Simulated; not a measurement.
# Effective band structure of HgCu2GeS4, part 2 of 2

How much of the parent's band structure survives the superstructure in HgCu2GeS4? Spin–orbit coupling is left out of the bands unless a step names it.

DFT, LDA, plane-wave PAW, default files, scalar-relativistic.

So far: Starting point; Effective bands.

## (2) Effective bands (continued)

The intensity has structure finer than the step of the table below, so its rows give means over 2 eV, whole bins alone (the curve runs from -27.1 to 1.38 eV). Peaks (eV: height): Ge K-beta valence -13.3: 54.6, -4.9: 100.0; Ge K-beta valence, E along x -13.3: 52.2, -5.0: 106; Ge K-beta valence, E along y -13.3: 52.2, -5.0: 106; Ge K-beta valence, E along z -13.4: 59.6, -4.6: 91.4; Ge L3-N1 -14.4: 55.0, -8.9: 100.0.

Shapes are the site's partial DOS without matrix elements, which overweights lines from ligand s bands. The intensity by emission energy less the core level's binding energy, zero at the Fermi level; means over each step; 7 of 11 lines; values in % of the unpolarised maximum:

```csv
emission energy less the core level's binding energy (eV),Ge K-beta valence,"Ge K-beta valence, E along x","Ge K-beta valence, E along y","Ge K-beta valence, E along z",Ge L3-N1,Cu L-alpha,S K-beta
-26,0.900,0.881,0.881,0.940,0.303,0.0444,0.173
-24,1.17,1.14,1.14,1.24,0.420,0.0532,0.159
-22,1.63,1.58,1.58,1.73,0.628,0.0652,0.180
-20,2.51,2.41,2.41,2.69,1.07,0.0824,0.232
-18,4.54,4.34,4.34,4.95,2.40,0.110,0.323
-16,11.7,11.0,11.0,13.1,12.7,0.175,0.602
-14,41.4,39.2,39.2,46.0,35.7,0.569,1.39
-12,29.4,28.5,28.5,31.1,8.45,0.421,1.32
-10,14.8,14.2,14.2,16.1,35.5,0.529,5.30
-8,30.4,28.0,28.0,35.1,45.9,1.17,17.3
-6,75.1,78.1,78.1,69.1,10.1,4.08,43.0
-4,75.6,76.2,76.2,74.2,5.26,22.6,85.4
-2,39.1,41.4,41.4,34.4,9.85,67.8,43.7
0,18.7,21.1,21.1,13.9,3.35,19.6,24.0
```

Window up to 5.1 eV. Shell moments, by row:

```csv
element,shell,occupied states an atom,centre of occupied part (eV),rms width of occupied part (eV),centre up to the window's top (eV),rms width up to the window's top (eV)
Hg,6s,0.967,-6.865,3.439,-2.367,5.222
Hg,6p*,0.2603,-2.897,2.224,3.092,2.73
Hg,5d,9.932,-6.916,1.551,-6.88,1.659
Ge,4s,1.334,-9.983,3.711,-6.455,6.178
Ge,4p,2.177,-6.918,4.163,-1.217,5.833
Ge,3d,9.998,-25.61,0.6621,-25.6,0.7357
Cu,4s,0.6259,-7.683,4.27,-1.764,6.616
Cu,4p*,0.2503,-2.795,2.05,3.139,2.647
Cu,3d,9.793,-2.199,1.406,-2.132,1.507
S,3s,1.771,-12.39,3.235,-10.98,5.389
S,3p,4.721,-4.033,2.222,-2.975,3.24
```

Recipe: projected DOS times atomic cross section and asymmetry factor (unpolarised light, 60° from the beam), occupied states only, Fermi edge at 300 K, a Lorentzian width of 0.1 eV growing by 0.03 eV per eV of binding energy, and a resolution of 0.1 eV. Curves are cut 10 eV under the photon energy, above any shell that the free atom's threshold puts out of reach, or at the lower edge of the window: 11.2 eV at 21.2 eV, 27.1 eV at 40.8 eV, 27.1 eV at 1486.7 eV, 27.1 eV at 5950 eV and 27.1 eV at 9251.7 eV. A star in tables and legends marks shells that hold the states left over by the projection (1.0 % of the filled ones), a stand-in for orbitals that the files don't project on. Matrix elements of the solid and inelastic losses aren't modelled, nor non-dipole terms, which matter above 3 keV.

Share of each shell in the spectrum's area (%), by photon energy:

```csv
shell,21.2 eV,40.8 eV,1486.7 eV,5950 eV,9251.7 eV
Hg 6s,0.2,0.0,0.4,1.8,2.9
Hg 5d,32.2,61.5,36.7,65.4,65.7
Ge 4s,0.0,0.2,1.4,3.5,4.7
Ge 4p,2.2,0.2,1.0,1.1,1.0
Ge 3d,0.0,2.6,24.2,5.7,3.3
Cu 4s,0.0,0.1,0.5,1.2,1.5
Cu 3d,26.3,29.1,20.0,4.1,2.3
S 3s,0.0,2.5,9.5,14.5,16.3
S 3p,38.8,3.8,6.2,2.6,2.0
```

Cross sections used, in Mb an electron:

```csv
shell,21.2 eV,40.8 eV,1486.7 eV,5950 eV,9251.7 eV
Hg 6s,0.13,0.016,3.3e-4,3.1e-5,1.3e-5
Hg 5d,1.9,4.1,0.0028,1.1e-4,3.1e-5
Ge 4s,0.0022,0.078,7.4e-4,4.3e-5,1.6e-5
Ge 4p,0.73,0.064,3.6e-4,8.9e-6,2.3e-6
Ge 3d,-,0.17,0.0019,1.0e-5,1.7e-6
Cu 4s,0.027,0.035,2.8e-4,1.5e-5,5.4e-6
Cu 3d,0.80,1.00,8.0e-4,3.7e-6,5.7e-7
S 3s,-,0.21,9.8e-4,3.4e-5,1.0e-5
S 3p,1.1,0.14,2.5e-4,2.5e-6,5.0e-7
```

States with weight above 0.08 nearest the zero at Γ of the zone, within the window kept, -9.1 to 6.0 eV (levels that the program groups as degenerate share a row):

```csv
E (eV),"weight, total"
-3.42,0.39
-2.82,0.46
-2.14,0.48
-2.10,0.47
-0.08,0.72
-0.04,1.37
-0.02,0.72
1.93,0.09
2.63,0.10
3.18,0.23
```

States with weight above 0.08 nearest the zero at X of the zone, within the window kept, -9.1 to 6.0 eV (levels that the program groups as degenerate share a row):

```csv
E (eV),"weight, total"
-2.46,0.10
-2.00,0.50
-1.84,0.58
-1.84,0.31
-1.42,0.13
-1.36,0.48
1.66,0.30
1.88,0.14
2.27,0.77
2.37,0.09
```

States with weight above 0.08 nearest the zero at U of the zone, within the window kept, -9.1 to 6.0 eV (levels that the program groups as degenerate share a row):

```csv
E (eV),"weight, total"
-2.73,0.23
-2.14,0.42
-2.10,0.24
-2.05,0.29
-1.82,0.12
-1.77,0.31
-1.59,0.44
-1.34,0.40
-1.22,0.12
2.15,0.45
```

States with weight above 0.08 nearest the zero at K of the zone, within the window kept, -9.1 to 6.0 eV (levels that the program groups as degenerate share a row):

```csv
E (eV),"weight, total"
-2.94,0.43
-1.93,0.48
-1.91,0.39
-1.53,0.10
-1.27,0.35
-1.03,0.10
-0.79,0.19
-0.21,0.23
1.18,0.25
2.12,0.14
```

The DOS rests on a finite mesh, so a small value at the Fermi level is uncertain. At the Fermi level the DOS is 0.07 states/eV a cell, a small value.

## (3) Summary of results

| Quantity | Value |
| --- | --- |
| least gap of the main run, on its meshes and path | under 0.05 eV or none |
| weight of the stored levels near the edges (6 eV each way at most) held by levels of under half a state | 77 %, in 26.5 levels a point |
| strongest listed peak within 13 eV of the zero, at 1486.7 eV | 7.2 eV binding, mostly Hg 5d |
| strongest listed peak within 13 eV of the zero, at 21.2 eV | 7.2 eV binding, mostly Hg 5d |
| Hg 5d centre of the filled part | -6.92 eV (9.9 states an atom) |

In HgCu2GeS4, 1 % of the unfolded weight of the stored levels near the edges (6 eV each way at most) lies in levels of weight 0.8 or more, which follow one band of the small cell, and 77 % in levels under 0.5; close or degenerate levels can share a band's weight without a visible splitting, and the cell has no clear gap on its mesh. At 21.2 eV the valence spectrum has its highest listed peaks within 10.8 eV at 1.4 eV (Cu 3d), 2.0 eV (Cu 3d), 3.4 eV (S 3p), 3.9 eV (S 3p) and 7.2 eV (Hg 5d). At 1486.7 eV the valence spectrum has its highest listed peaks within 13 eV at 2.0 eV (Cu 3d) and 7.2 eV (Hg 5d). The shell named is the one with most of the intensity, cross sections included, not always the one with most states there. The run has no spin polarisation and ends without a clear gap; a semilocal functional can close a small gap by letting bands overlap. Semilocal functionals put filled localised shells such as Hg 5d too near the top of the filled states. Spin–orbit coupling is left out, which matters for the heavy atoms here. The cell isn't relaxed at this level (forces up to 0.57 eV/Å). The small cell is a construct: the lattice that results if the sites told apart by the superstructure are taken as alike. No such crystal need exist. Point labels of the unfolded spectra are those of the small cell's ideal zone; band tables of other cells use their own zones, and a strained cell shifts the points a little. In an ordered cell, fractional weights come from the new period, which folds the small cell's bands onto each other and mixes them.

Cost of the run (SCF, states at listed k-points, bands and DOS, LDA, Cu2HgGeS4, 8 atoms, k-mesh 6×6×6, cutoff 420 eV, dense mesh 10×10×10): 3.1 min of wall time on 2 threads of Arm Neoverse N1, shared host.

[Logs are printed without paths, hosts, clocks, repeated set-up lines and the standing remarks that a program may print on its own settings, such as how far it seeks lower states.]

[Hosts, paths, dates, database ids (printed as entryN), source tags and the programs' standing remarks are cut or masked in the printed files.]

[Maps of the electrostatic potential energy from the program leave out the sawtooth potential of an applied field or a dipole correction, so their vacuum need not be flat; work functions include it.]
